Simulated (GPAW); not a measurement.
# Local fields in the dielectric function of MgF2 (Sellaite), part 2 of 2

Aim: the dielectric function of MgF2 (Sellaite), with and without local fields.

GPAW 26.7.0; LDA and many-body steps on it, plane waves.

So far. Step 4 (ALDA response): The static value is 2.03. Step 5 (RPA response, local-field cutoff (6×6×10 mesh, 86 …): The static value is 2.06.

## Step 6: RPA response, fewer bands (6×6×10 mesh, 26 bands, screening to 50 eV, broadening 0.2 eV)

Level of this step: linear response, RPA, on LDA, plane waves, PAW (GPAW).

The input, run.py:

```python
import json
import numpy as np
from gpaw.mpi import world
from gpaw.response.df import DielectricFunction

df = DielectricFunction('full.gpw',
    ecut=50,
    nbands=26,
    eta=0.2,
    frequencies={'type': 'nonlinear', 'domega0': 0.05, 'omega2': 10.0},
    intraband=False,
    txt='df.txt')
res = {'optical': {}, 'eels': []}
for d in 'xz':
    y0, y = df.get_dielectric_function(direction=d, xc='RPA', filename=None)
    res['optical'][d] = [y0.real, y0.imag, y.real, y.imag]
res['w'] = df.get_frequencies()
for q_c in []:
    res['eels'].append(df.get_eels_spectrum(q_c=q_c, xc='RPA', filename=None))

if world.rank == 0:
    with open('result.json', 'w') as f:
        json.dump(res, f, default=lambda x: x.tolist())
```

The run is started by

```
mpirun -n 4 gpaw python run.py
```

Numbers of over 12 decimals in the logs are rounded to 6 here.

The program printed:

```text
Using integrator: PointIntegrator
NonLinearFrequencyDescriptor(from 0.000 to 83.949 eV, 376 points)
Nonperiodic BCs:  [False False False]
Using integrator: PointIntegrator
NonLinearFrequencyDescriptor(from 0.000 to 83.949 eV, 376 points)
Nonperiodic BCs:  [False False False]

Calculating chi0 body with:
    Ground state adapter containing:
    Number of spins: 1
    Number of kpoints: 360
    Number of irreducible kpoints: 78
    Number of completely occupied states: 24
    Number of partially occupied states: 24
    Occupied states memory: 4.805419921875 M / cpu

[...]
Number of spins: 1
    Number of kpoints: 360
    Number of irreducible kpoints: 78
    Number of completely occupied states: 24
    Number of partially occupied states: 24
    Occupied states memory: 4.805419921875 M / cpu

    Linear response parametrization:
    Number of frequency points: 376
    Planewave cutoff: 50.0
    Number of bands: 26
    Number of planewaves: 47
    Broadening (eta): 0.2
Integrating chi0 head and wings.

Symmetries of q_c:
    Direct symmetries (Uq -> q): 8
    Indirect symmetries (TUq -> q): 0
In total 8 allowed symmetries.

  [... matrices ...]
78 groups of equivalent kpoints. 78.333333% reduction.

Integral kind: spectral function wings
```

Wall time 6.1 s (4 MPI ranks of Arm Neoverse V1, shared host); peak memory 1 GiB; 24 s of CPU time.

Numbers from this step:

```
ε at zero frequency           : 1.331
the same without local fields : 1.332
```

## Step 7: RPA response, scissors (6×6×10 mesh, 86 bands, screening to 50 eV, broadening 0.2 eV)

Changes to run.py since step 6:

```diff
@@ -7,3 +7,3 @@
     ecut=50,
-    nbands=26,
+    nbands=86,
     eta=0.2,
@@ -11,2 +11,3 @@
     intraband=False,
+    eshift=1.5,
     txt='df.txt')
```

The run is started by

```
mpirun -n 4 gpaw python run.py
```

The program printed:

```text
Using integrator: PointIntegrator
NonLinearFrequencyDescriptor(from 0.000 to 127.555 eV, 407 points)
Nonperiodic BCs:  [False False False]
Using integrator: PointIntegrator
NonLinearFrequencyDescriptor(from 0.000 to 127.555 eV, 407 points)
Nonperiodic BCs:  [False False False]

Calculating chi0 body with:
    Ground state adapter containing:
    Number of spins: 1
    Number of kpoints: 360
    Number of irreducible kpoints: 78
    Number of completely occupied states: 24
    Number of partially occupied states: 24
    Occupied states memory: 4.805419921875 M / cpu

[...]
Number of spins: 1
    Number of kpoints: 360
    Number of irreducible kpoints: 78
    Number of completely occupied states: 24
    Number of partially occupied states: 24
    Occupied states memory: 4.805419921875 M / cpu

    Linear response parametrization:
    Number of frequency points: 407
    Planewave cutoff: 50.0
    Number of bands: 86
    Number of planewaves: 47
    Broadening (eta): 0.2
Integrating chi0 head and wings.

Symmetries of q_c:
    Direct symmetries (Uq -> q): 8
    Indirect symmetries (TUq -> q): 0
In total 8 allowed symmetries.

  [... matrices ...]
78 groups of equivalent kpoints. 78.333333% reduction.

Integral kind: spectral function wings
```

Elapsed: 23 s, on 4 MPI ranks; peak memory 1.1 GiB.

Numbers from this step:

- ε at zero frequency: 1.904
- the same without local fields: 1.972

The static value is 1.90.

The ε₂ has structure finer than the step of the table below, so its rows give means over 2.5 eV, whole bins alone (the curve runs from 0 to 39.8 eV). Peaks (eV: height): xx, no local fields 19.80: 2.34; xx, local fields 14.80: 1.18, 20.00: 2.02; zz, no local fields 16.80: 1.88, 20.40: 2.28; zz, local fields 15.00: 1.55, 16.80: 1.52, 20.60: 1.92.

RPA, broadening 0.2 eV. The ε₂ by photon energy; means over each step:

```csv
photon energy (eV),"xx, no local fields","xx, local fields","zz, no local fields","zz, local fields"
2.5,0.00390,0.00370,0.00407,0.00378
5.0,0.0104,0.00996,0.0106,0.00991
7.5,0.0541,0.0540,0.0365,0.0353
10.0,0.569,0.578,0.554,0.553
12.5,0.905,0.900,1.04,1.01
15.0,1.17,1.08,1.57,1.40
17.5,1.56,1.21,1.58,1.27
20.0,2.11,1.84,1.94,1.59
22.5,1.15,1.12,1.17,1.17
25.0,0.618,0.607,0.644,0.634
27.5,0.594,0.550,0.464,0.434
30.0,0.394,0.393,0.376,0.361
32.5,0.324,0.300,0.395,0.361
35.0,0.360,0.330,0.374,0.343
37.5,0.336,0.308,0.344,0.321
```

## Step 8: RPA response, q off the mesh (6×6×10 mesh, 86 bands, screening to 30 eV, broadening 0.2 eV)

Changes to run.py since step 7:

```diff
@@ -6,3 +6,3 @@
 df = DielectricFunction('full.gpw',
-    ecut=50,
+    ecut=30,
     nbands=86,
@@ -11,3 +11,2 @@
     intraband=False,
-    eshift=1.5,
     txt='df.txt')
@@ -18,3 +17,3 @@
 res['w'] = df.get_frequencies()
-for q_c in []:
+for q_c in [[0.137, 0, 0]]:
     res['eels'].append(df.get_eels_spectrum(q_c=q_c, xc='RPA', filename=None))
```

The run is started by

```
mpirun -n 4 gpaw python run.py
```

The program printed:

```text
Using integrator: PointIntegrator
NonLinearFrequencyDescriptor(from 0.000 to 127.555 eV, 407 points)
Nonperiodic BCs:  [False False False]
Using integrator: PointIntegrator
NonLinearFrequencyDescriptor(from 0.000 to 127.555 eV, 407 points)
Nonperiodic BCs:  [False False False]

Calculating chi0 body with:
    Ground state adapter containing:
    Number of spins: 1
    Number of kpoints: 360
    Number of irreducible kpoints: 78
    Number of completely occupied states: 24
    Number of partially occupied states: 24
    Occupied states memory: 4.805419921875 M / cpu

[...]
Number of frequency points: 407
    Planewave cutoff: 30.0
    Number of bands: 86
    Number of planewaves: 26
    Broadening (eta): 0.2
    comm.size: 4
    kncomm.size: 4
    blockcomm.size: 1

    Memory estimate of potentially large arrays:
        chi0_wGG: 4.198181 M / cpu
Integrating chi0 body.

Symmetries of q_c:
    Direct symmetries (Uq -> q): 2
    Indirect symmetries (TUq -> q): 0
In total 2 allowed symmetries.

  [... matrices ...]
216 groups of equivalent kpoints. 40.0% reduction.

Integral kind: spectral function

--- the script ended with ---
ValueError: Requested k-point is not on the grid. Please check that your q-points of interest are commensurate with the k-point grid.
```

Run time: 32 s. Hardware: 4 MPI ranks; peak memory 1.1 GiB.

The run stopped with an error after 32 s.

The program's words: ValueError: Requested k-point is not on the grid. Please check that your q-points of interest are commensurate with the k-point grid.

The fault put into this input: q off the mesh.

## Step 9: The runs together

Times are wall times on 4 MPI ranks of Arm Neoverse V1, shared host, good to a factor of about two.

```
                                                                                           run  ε(0)  without local fields   time
                                                                                  RPA response  1.99                  2.06   98 s
                                                                                 ALDA response  2.03                  2.06   47 s
RPA response, local-field cutoff (6×6×10 mesh, 86 bands, screening to 5 eV, broadening 0.2 eV)  2.06                  2.06   43 s
      RPA response, fewer bands (6×6×10 mesh, 26 bands, screening to 50 eV, broadening 0.2 eV)  1.33                  1.33  6.1 s
         RPA response, scissors (6×6×10 mesh, 86 bands, screening to 50 eV, broadening 0.2 eV)  1.90                  1.97   23 s
```

## Step 10: Results

```json
{
 "RPA response": "ε(0) 1.99",
 "ALDA response": "ε(0) 2.03",
 "RPA response, local-field cutoff (6×6×10 mesh, 86 bands, screening to 5 eV, broadening 0.2 eV)": "ε(0) 2.06",
 "RPA response, fewer bands (6×6×10 mesh, 26 bands, screening to 50 eV, broadening 0.2 eV)": "ε(0) 1.33",
 "RPA response, scissors (6×6×10 mesh, 86 bands, screening to 50 eV, broadening 0.2 eV)": "ε(0) 1.90"
}
```

In the optical limit the electronic ε(0) is 1.99, against 2.06 without local fields. ALDA response: ε(0) = 2.03. RPA response, local-field cutoff (6×6×10 mesh, 86 bands, screening to 5 eV, broadening 0.2 eV): ε(0) = 2.06. RPA response, fewer bands (6×6×10 mesh, 26 bands, screening to 50 eV, broadening 0.2 eV): ε(0) = 1.33. RPA response, scissors (6×6×10 mesh, 86 bands, screening to 50 eV, broadening 0.2 eV): ε(0) = 1.90. ε(0) converges slowly with a Γ-centred mesh, and this one is not shown settled. Unless a shift is named, the levels are those of the density functional, and only a kernel with a long-range part can bind an exciton.

[Paths, hosts, dates, memory and timing lines, banners, echoed tables and standing remarks are left out of the program output.]

[Logs are printed without paths, hosts, clocks, repeated set-up lines and the standing remarks that a program may print on its own settings, such as how far it seeks lower states.]

[Runs of the session that timed out or met a known fault of the program may be left out.]

[Hosts, paths, dates, database ids (printed as entryN), source tags and the programs' standing remarks are cut or masked in the printed files.]
